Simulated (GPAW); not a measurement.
An input for GPAW 26.7.0 (Bi2S2O (P4/nmm)):

```python
import json
import numpy as np
from gpaw.mpi import world
from gpaw import GPAW

calc = GPAW('gs.gpw').fixed_density(kpts={'size': (6, 6, 2), 'gamma': True},
    nbands=274,
    convergence={'bands': 235},
    update_fermi_level=True,
    txt='nscf.txt')
calc.write('full.gpw', mode='all')
res = {}
kpts = calc.get_ibz_k_points()
res['kpts'] = kpts
res['eigenvalues'] = [calc.get_eigenvalues(kpt=k) for k in range(len(kpts))]
res['n_electrons'] = calc.get_number_of_electrons()

if world.rank == 0:
    with open('result.json', 'w') as f:
        json.dump(res, f, default=lambda x: x.tolist())
```

```sh
mpirun -n 8 gpaw python run.py
```

The stored states that it reads are on a 6×6×2 mesh. It takes space group P4/nmm (No. 129, tetragonal). Conventional cell: a = 3.954 Å, b = 3.954 Å, c = 14.051 Å, α = 90.00°, β = 90.00°, γ = 90.00°. Nearest to Bi lie 5 S at 2.52 to 2.82 Å. Bi has 4 O at 2.34 Å and 4 S at 3.12 Å nearest. S has 4 Bi at 2.82 Å nearest. Nearest to S lie 5 Bi at 2.52 to 3.12 Å. O has 4 Bi at 2.34 Å nearest. Farther neighbours and most contacts between anions are not listed.

Q: Estimate wall time and host memory on 8 MPI ranks of Arm Neoverse V2, shared host.

It took 3.9 min; on shared hardware allow 1.9 min to 7.7 min. Peak host memory was 2.9 GiB.

[Paths, hosts, dates, memory and timing lines, banners, echoed tables and standing remarks are left out of the program output.]

[Logs are printed without paths, hosts, clocks, repeated set-up lines and the standing remarks that a program may print on its own settings, such as how far it seeks lower states.]

[Runs of the session that timed out or met a known fault of the program may be left out.]

[Hosts, paths, dates, database ids (printed as entryN), source tags and the programs' standing remarks are cut or masked in the printed files.]
